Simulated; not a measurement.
# Hf_Al (−1) in a 54-atom cell of AlN (F-43m), part 2 of 2

How does the lattice of AlN (F-43m) respond to Hf_Al at charge −1, and which states lie at the filling edge? The model is a cell of 54 host atoms with 1 Al taken out and 1 Hf put in.

Plane-wave PAW DFT, r2SCAN and PBEsol; relaxation and single points of a defect supercell at fixed charge in a uniform background.

So far: The structure; Relaxation, r2SCAN.

## (2) Relaxation, r2SCAN (continued)

Level of this step: plane-wave PAW DFT, r2SCAN; relaxation of all atoms of a defect supercell at fixed charge in a uniform background; PAW set soft_1.

Relaxation path:

```csv
step,energy less that of the first step (eV),largest force component (eV/Å)
1,0.0000,4.0804
2,-2.3125,1.5201
3,-3.0294,1.4496
4,-3.3099,0.4642
5,-3.2906,0.9052
6,-3.3673,0.4800
7,-3.3816,0.2073
8,-3.3938,0.1557
9,-3.4155,0.2853
10,-3.4482,0.4711
11,-2.0730,2.8848
12,-3.4178,0.8495
13,-3.4970,0.2261
14,-3.5234,0.2949
15,-3.5386,0.0833
16,-3.5425,0.0424
17,-3.5435,0.0299
18,-3.5437,0.0135
```

Relaxation steps 5, 11, 12 were tried and not accepted.

The atoms that moved most (Å, from the sites as typed, ahead of the random displacement, the mean shift of all atoms taken out):

```csv
atom,dx,dy,dz,length
N18,0.073,-0.158,-0.055,0.182
N30,-0.158,0.073,-0.055,0.182
N36,0.064,0.063,0.154,0.178
Al25,0.122,-0.085,0.083,0.171
Al13,-0.084,0.122,0.083,0.170
Al31,-0.078,-0.078,-0.129,0.170
N34,-0.094,-0.094,0.077,0.154
Hf35,0.077,0.077,-0.069,0.129
```

The largest force component ends at 0.0135 eV/Å, within the tolerance of 0.02 eV/Å. The energy fell by 3.54 eV, counted from the randomly displaced start.

Neighbours of Hf35 at the end:

```csv
atom,distance (Å)
N36,2.014
N18,2.027
N30,2.027
N34,2.174
Al25,2.868
Al13,2.869
Al31,2.870
Al23,3.132
Al53,3.132
Al17,3.141
Al29,3.142
Al5,3.142
Al47,3.143
```

## (3) Single point on the relaxed structure

Defect states can disperse in a cell of this size, so the energy is taken again at a 2×2×2 shifted mesh, on the relaxed structure. This run also reports how far each state near the gap is spread.

The sampling is now a 2×2×2 shifted mesh.

qm1.point/input.yaml

```yaml
crystal:
  checkpoint: "../qm1.relax.run"
  host: checkpoint
total_charge: -1
basis:
  ecutwfc: 500
  xc_grid: 2
hamiltonian:
  xc: r2scan
  pseudopotentials: { kind: paw, paw: { folder: soft_1 } }
kpoints:
  mp_grid: { grid: [2, 2, 2], shift: [0.5, 0.5, 0.5] }
scf:
  occupations: { method: fermi_dirac, width: 0.01 }
  max_iter: 60
output:
  forces: true
  eigenvalues: true
  charged_corrections:
    epsilon: 4.64
    static_epsilon: 8.51
    defect_position: [0.333333, 0.666667, 0.666667]
  eigenstates: { localisation: true }
  populations: true
  band_densities: [{ bands: [v1, v1] }, { bands: [c1, c1] }]
  write_density: true
  write_potential: true
  volumetric_format: npy
checkpoint:
  read: "../qm1.relax.run"
  write: "../qm1.point.run"
  compress: false
  write_wavefunctions: false
  write_every: 100000
```

The run is started by

```console
$ dft run input.yaml --threads 4 --pin off --max-ram 7536MiB --backend cpu --events-out ev --progress --plain --runs-dir out
```

Numbers of over 12 decimals in the logs are rounded to 6 here.

The program printed:

```text
[...]
crystal.checkpoint: the structure is that of <dir>, a `relax` run, at its step 18: its result, under r2scan at a charge of -1 e; 54 atoms read, 0 with a starting moment; crystal.structure_sha256 for this input is
[...]
Crystal: 54 atoms, lattice volume = 563.102 Å³
Basis set: ecut = 500 eV, 14331 PW (Γ), exchange–correlation on 144×144×144 points (8 copies of the dense FFT grid, shifted against one another)
Bands: 174, of which v1, the nominal top of the filled ones, is band 120 counted from 1 (119 counted from 0)
Symmetry: 1 space group operations
[...]
k-points: 4 of 8 (time reversal used)
[...]
Stability of the state it starts from, as read at its close in the unpolarized treatment: not read negative (Ritz values of 1 − χ₀K, real part plus size of imaginary part, from 1.1 to 1.9, by its mixing steps under no symmetry)
[...]
SCF iter   8: F=-40247.234444 eV  HF=-40247.234444 eV  |F-HF|=2.09e-8  |Δ(HF+E_count)|=   9.45e-8  Δρ=2.57e-6  dr2=3.88e-8  dr2_τ=6.62e-9  ethr=4.17e-11  ⟨swp⟩=13.0  Hψ=4527  notcnv=0
SCF 1 converged in 8 iterations: F = -40247.234444 eV  dr2 = 3.88e-8
[...]
SCF converged after 8 iterations
Free energy (F): -40247.234444 eV
[...]
Internal energy: -40247.234444 eV  (E = F + TS)
E sigma→0 (E₀):  -40247.234444 eV
Fermi energy:    11.217032 eV
[...]
--- Forces (eV/Å), atoms counted from 1 ---
  atom   1  Al     0.07395550    -0.07376830     0.10994910
  atom   2  N     -0.04275756    -0.02299100    -0.03983249
  [... 10 atoms left out ...]
  atom  13  Al     0.29860518    -0.26873347    -0.25686030
  [... 4 atoms left out ...]
  atom  18  N     -0.06638467     0.16094320    -0.17074041
  [... 6 atoms left out ...]
  atom  25  Al    -0.26848402     0.30191767    -0.25859789
  [... 3 atoms left out ...]
  atom  29  Al     0.04386641     0.00850736    -0.00302795
  atom  30  N      0.15981490    -0.06026442    -0.16544155
  atom  31  Al     0.21876602     0.22124295     0.28338296
  [... 2 atoms left out ...]
  atom  34  N      0.20155449     0.20257624    -0.10769601
  atom  35  Hf    -0.47419245    -0.47469504     0.36052041
  atom  36  N      0.13185052     0.14219282    -0.10107988
  [... 16 atoms left out ...]
  atom  53  Al    -0.03202004     0.04533424     0.04273096
  [... 1 atom left out ...]
  max |Σ_I F_I| component: 1.13e-2 eV/Å
--- Charged-cell corrections in eV (Makov–Payne, q = -1.000 e, ε = 4.640 of the electrons, 8.510 with the ions) ---
[...]
E_corr1          = +0.542727  (monopole, q²α_M/2εL)
  F Makov-Payne    = n/a  (the rows are of the electrons' constant alone; dft place-levels tells what screens the charge)
[...]
--- Band table (eV) ---
[...]
[... further k-points left out ...]
--- Löwdin populations: 54 sites ---
  site symbol       q [e]
     0     Al      1.9002
     1      N      6.0590
  [... 10 atoms left out ...]
    12     Al      2.0354
  [... 4 atoms left out ...]
    17      N      5.9495
  [... 6 atoms left out ...]
    24     Al      2.0355
  [... 3 atoms left out ...]
    28     Al      1.9092
    29      N      5.9496
    30     Al      2.0389
  [... 2 atoms left out ...]
    33      N      6.0205
    34     Hf     24.9323
    35      N      5.9444
  [... 16 atoms left out ...]
    52     Al      1.9101
  [... 1 atom left out ...]
  spilling = 0.007838 (of n_electrons = 240.000000)
--- Band densities, each state counted as filled ---
  window                                       electrons  max residual (eV)  cut levels
  bands: [v1, v1]                               2.000000             2.6e-9           0
  bands: [c1, c1]                               2.000000             2.8e-4           0
```

Run time: 53 s. Hardware: 4 threads of Intel Xeon Platinum 8259CL at 2.50GHz (Skylake/Cascade Lake), shared host; peak memory 2.7 GiB; 2.9 min of CPU time.

The column dr2 measures how far the density is from self-consistency, as an energy; F and HF (Harris–Foulkes) agree once it is small.

Under r2SCAN at a 2×2×2 shifted mesh the largest force component on this structure is 0.47 eV/Å, so it isn't at rest in these settings.

From eigenstates.tsv, first k-point; energies on the run's zero. The participation number counts the atoms that a state is spread over, of 54; bands count from 0.

```csv
spin,band,energy (eV),occupation,participation,largest share on,share
both,114,6.911,2.00,26.4,N32,0.07
both,115,7.026,2.00,15.4,N32,0.19
both,116,7.029,2.00,27.9,N30,0.08
both,117,7.101,2.00,26.9,N32,0.09
both,118,7.273,2.00,10.9,N20,0.18
both,119,10.814,2.00,12.6,Hf35,0.16
both,120,11.962,0.00,16.3,Hf35,0.21
both,121,12.041,0.00,20.4,Hf35,0.18
both,122,12.300,0.00,46.7,Hf35,0.04
both,123,12.581,0.00,25.7,Hf35,0.15
both,124,12.708,0.00,24.8,Hf35,0.15
```

Under r2SCAN at the first k-point of a 2×2×2 shifted mesh, the highest filled state is spread over 13 of 54 atoms, and the lowest empty one, 1.15 eV above it, is spread over 16 of 54 atoms.

Löwdin populations of the atoms near the centre, and their excess over far atoms of the same element, which can also hold differences between inequivalent host sites (the log counts sites from 0):

```csv
atom,distance from the centre (Å),electrons,excess
Hf35,0.12,24.932,-
N36,2.05,5.944,-0.115
N34,2.05,6.021,-0.039
N30,2.06,5.950,-0.110
N18,2.06,5.950,-0.110
Al25,2.97,2.036,0.132
Al13,2.97,2.035,0.132
Al31,2.97,2.039,0.136
```

Smooth density of the highest filled band in the ac plane at fractional y = 0.667, through the centre, with atoms of Al and Hf within 0.45 Å of it.

Ten even steps from '0' (0.00 Å⁻³) to '9' (0.15 Å⁻³), each cell a mean:
```
00145542000000000000000000
00257886200000000000000000
00037998410000000000000000
00014798510000000000000000
00000356310000000000000000
00000010000000000000000000
00000011121000000000000000
00000011331000000000000000
00000000392000000000000000
00000000276100000000000000
00000000011000000000000000
00000000000000000000000000
00000000000000000000000000
00000000000000000000000000
00000000000000000000000000
00000000000000000000000000
00000000000000000000000000
00000000000000000000000000
00000000000000000000000000
00000000000000000000000000
00000000000000000000000000
00010000000000000000000000
00000000000000000000000000
00011100000000000000000000
```
Columns run along a (9.3 Å), rows up along c (9.3 Å). Atoms in or near the plane, at fractional coordinates: Al at (0.02, 0.00), Al at (0.00, 0.34), Al at (0.00, 0.66), Al at (0.32, 0.00), Al at (0.33, 0.32), Hf at (0.33, 0.68), Al at (0.67, 0.00), Al at (0.67, 0.32), Al at (0.67, 0.66).

Smooth density of the lowest empty band in the ac plane at fractional y = 0.667, through the centre, with atoms of Al and Hf within 0.45 Å of it.

Ten steps, logarithmic in the rise over the least value, from '0' (0.000 Å⁻³) to '9' (0.079 Å⁻³), each cell a mean:
```
01355553102334442002333332
31466666412444444201334444
43256776522444444310233444
44336777632444444321123344
44424788752344444322222344
33333799774232333322221233
12233699997433221111111111
02445568886655542001222210
02456666777877664202344432
21356677788888765312444444
31135666666788765411344444
32123556544567765411234444
32222345443345665322323444
22121123332333344312321233
11111001212454322101211111
00121110002455541000111110
01232222102456654101112221
11233333212455665311222233
21123333222345555422222333
21112333222234555322222233
22332233222223444321222222
22443222211121234311221112
01222111111222111101222100
00222210001233320001233221
```
Columns run along a (9.3 Å), rows up along c (9.3 Å). Atoms in or near the plane, at fractional coordinates: Al at (0.02, 0.00), Al at (0.00, 0.34), Al at (0.00, 0.66), Al at (0.32, 0.00), Al at (0.33, 0.32), Hf at (0.33, 0.68), Al at (0.67, 0.00), Al at (0.67, 0.32), Al at (0.67, 0.66).

Electrostatic potential energy in the ac plane at fractional y = 0.667, through the centre, with atoms of Al and Hf within 0.45 Å of it. With pseudopotentials it is smooth inside the atoms' cores, unlike the true potential.

Ten even steps from '_' (-12 eV) to '@' (16 eV), each cell a mean:
```
%%@@==--####--==%%%%::==######----%%%%----######==--
::--::--**##**--::--::--**####**--::--::--**####**--
++----==**######++----++####%%####++====++##########
##******##**************############******##########
##**++****==::::--++**++++##**++++****==--**##**++**
==++++++**--______..==++==**++::::--====::==**--::::
----++****--__________==****==::==++--==++++++::--**
@@==--**##==____..____::**##++::**@@##::++##**----@@
%%++::++##**--__________==****==--##%%----**##++::++
--::::==####**--..____..==**##**==::--::::**####++::
==--==**######**++----==++**######++==--++**######**
##**++**############****############**++**##########
**++----**##******##**++**##******##**----**##**++++
--++--::++**--::--++**--==**++--::--++==::==**--::::
==--++++**++::--==--==++++**==::====--==++++**----**
@@==--**##**::++@@%%--==**##++::**@@**::++####==--@@
%%**::++####==--##@@==::**####----%%%%----**##**--==
::::::==####**==::==--::++####**----==::::**####++--
++====**########++----==**######**++----==**######**
##**++**############****############******##########
##**====##******####==--++##**++++**##==--**####****
--++++==**++--::--++++::--**++::::--++++::--**++--::
==::==****==::====::++++++**==::++++--==++++**++::--
@@##--++##++::##@@**::**####++::##@@##::++####++::**
```
Columns run along a (9.3 Å; values clipped at the 3rd and 97th percentile), rows up along c (9.3 Å). Atoms in or near the plane, at fractional coordinates: Al at (0.02, 0.00), Al at (0.00, 0.34), Al at (0.00, 0.66), Al at (0.32, 0.00), Al at (0.33, 0.32), Hf at (0.33, 0.68), Al at (0.67, 0.00), Al at (0.67, 0.32), Al at (0.67, 0.66).

## (4) Single point, PBEsol

PBEsol on the same structure is run to see how far the result rests on the functional, though not on the errors that semilocal functionals share.

qm1.pbesol/input.yaml

```yaml
crystal:
  checkpoint: "../qm1.relax.run"
  host: checkpoint
total_charge: -1
basis:
  ecutwfc: 420
  xc_grid: 2
hamiltonian:
  xc: pbesol
  pseudopotentials: { kind: paw, paw: { folder: soft_1 }, xc_functional: pbe }
kpoints:
  mp_grid: { grid: [2, 2, 2], shift: [0.5, 0.5, 0.5] }
scf:
  occupations: { method: fermi_dirac, width: 0.01 }
  max_iter: 60
output:
  forces: true
  eigenvalues: true
  charged_corrections:
    epsilon: 4.64
    static_epsilon: 8.51
    defect_position: [0.333333, 0.666667, 0.666667]
checkpoint:
  write: "../qm1.pbesol.run"
  compress: false
  write_wavefunctions: false
  write_every: 100000
```

The program printed:

```text
[...]
Crystal: 54 atoms, lattice volume = 563.102 Å³
Basis set: ecut = 420 eV, 10969 PW (Γ), exchange–correlation on 128×128×128 points (8 copies of the dense FFT grid, shifted against one another)
Bands: 174, of which v1, the nominal top of the filled ones, is band 120 counted from 1 (119 counted from 0)
Symmetry: 1 space group operations
[...]
k-points: 4 of 8 (time reversal used)
[...]
SCF iter   1: F=—  HF=-39562.727096 eV  |F-HF|=—  |Δ(HF+E_count)|=         —  Δρ=1.26e-1  dr2=1.46e2  ethr=3.10e-3  ⟨swp⟩=5.8  Hψ=2931  notcnv=0  defer=107
[...]
SCF iter   6: F=—  HF=-39520.606325 eV  |F-HF|=—  |Δ(HF+E_count)|=   4.77e-2  Δρ=1.48e-3  dr2=2.31e-2  ethr=4.45e-5  ⟨swp⟩=4.0  Hψ=1043  notcnv=0  defer=51
[...]
--- Forces (eV/Å), atoms counted from 1 ---
  atom   1  Al     0.13108581    -0.15380291     0.19498681
  atom   2  N     -0.06225216    -0.00179254    -0.01450990
  [... 10 atoms left out ...]
  atom  13  Al     0.56415469    -0.50384396    -0.52877278
  [... 4 atoms left out ...]
  atom  18  N     -0.09118208     0.48319924    -0.13739497
  [... 6 atoms left out ...]
  atom  25  Al    -0.50435972     0.56801861    -0.53107030
  [... 3 atoms left out ...]
  atom  29  Al     0.01579901    -0.11652018    -0.05680020
  atom  30  N      0.48221256    -0.08528618    -0.13190846
  atom  31  Al     0.49424740     0.49668924     0.51758283
  [... 2 atoms left out ...]
  atom  34  N      0.37489192     0.37548602    -0.30765199
  atom  35  Hf    -0.83771734    -0.83783171     0.75506762
  atom  36  N      0.09231779     0.10230377    -0.43001799
  [... 16 atoms left out ...]
  atom  53  Al    -0.15531509     0.09748155     0.06317442
  [... 1 atom left out ...]
  max |Σ_I F_I| component: 6.34e-5 eV/Å
[...]
E_corr1          = +0.542727  (monopole, q²α_M/2εL)
[...]
--- Band table (eV) ---
[...]
[... further k-points left out ...]
[key lines of the parts left out:]
SCF converged after 11 iterations
Free energy (F): -39520.598953 eV
Fermi energy:    10.839990 eV
```

It took 20 s on 4 threads; peak memory 2.1 GiB; 74 s of CPU time.

Under PBEsol at a 2×2×2 shifted mesh the largest force component on this structure is 0.84 eV/Å, so it isn't at rest in these settings. Filled and empty levels lie 0.62 eV apart.

From the caveats of place-levels on the r2SCAN run of this state at a 2×2×2 shifted mesh, each cut to its opening words:

- charge −1: it parts from the run at its places by a charge that spreads by about 1.6 Å along one vector (1.3 Å or more is wide), by its potential at epsilon 4.64, taken [...]
- charge −1: its alignment with the host at atomic sites is doubtful: the mean over the far sites moves by +0.1436 eV from their farther parts to their nearer, more than [...]
- charge −1: the host's ions (past the first shell or, of a walk that freed a part, those that it held) aren't shown at rest: they stand up to 0.172 Å off their sites, 0.93 [...]

## (5) Outcome

* charge: −1
* total moment: none, the run has no spin polarisation
* energy over the lowest state of this charge, uncorrected: 0.07 eV
* energy gained in the first finished relaxation of this state as set up: 3.54 eV, from the randomly displaced start
* largest displacement from the ideal sites (r2SCAN): 0.18 Å
* neighbours of Hf35 (r2SCAN): N 2.01, N 2.03, N 2.03, N 2.17, Al 2.87, Al 2.87, Al 2.87 Å
* move of Hf35 off its site: 0.13 Å
* highest filled state at the first k-point: spread over 13 of 54 atoms
* lowest empty state at the first k-point: 1.15 eV above it, spread over 16 of 54 atoms

**Reading.** At charge −1 the cell relaxes by 3.54 eV from its start (a figure that depends in part on that start) in its first finished relaxation; after the last one (r2SCAN) atoms stand up to 0.18 Å from the ideal sites; at the first k-point the highest filled state is spread over 13 of 54 atoms and the lowest empty one lies 1.15 eV above it. place-levels (r2SCAN) holds charge −1 at 2 μB (lowest) and 0 μB (0.06 eV over the lowest), and puts (0/−1) at 4.37 eV (with band filling) above the valence top, with a gap of 3.92 eV. Another run of this charge, with another spin or start, lies 0.07 eV lower under r2SCAN at a 2×2×2 shifted mesh, a margin that sampling or further relaxation can turn. The energy fell by 3.544 eV from the randomly displaced start; against the sites as typed, N18 ends farthest off, by 0.18 Å, once the mean shift is taken out. Under r2SCAN at a 2×2×2 shifted mesh the largest force component on this structure is 0.47 eV/Å, so it isn't at rest in these settings. Under PBEsol at a 2×2×2 shifted mesh, the place-levels run that reads this state adds a band-filling term of -0.02 eV, which it does where it finds carriers beyond a band edge of the host. What this leaves open: r2SCAN makes the gap too small and tends to spread out bound carriers; spin–orbit coupling, which can matter with heavy atoms, is left out; force components of up to 0.47 eV/Å remain in a run at the final settings.

[Logs are printed without paths, hosts, clocks, repeated set-up lines and the standing remarks that a program may print on its own settings, such as how far it seeks lower states.]

[Hosts, paths, dates, database ids (printed as entryN), source tags and the programs' standing remarks are cut or masked in the printed files.]

[A defect's name tells the site on which it was built; relaxed atoms can leave that site.]

[For some hosts the program warned that the k-mesh of the response run may be too coarse for force constants and the static dielectric constant; such warnings are not shown here.]
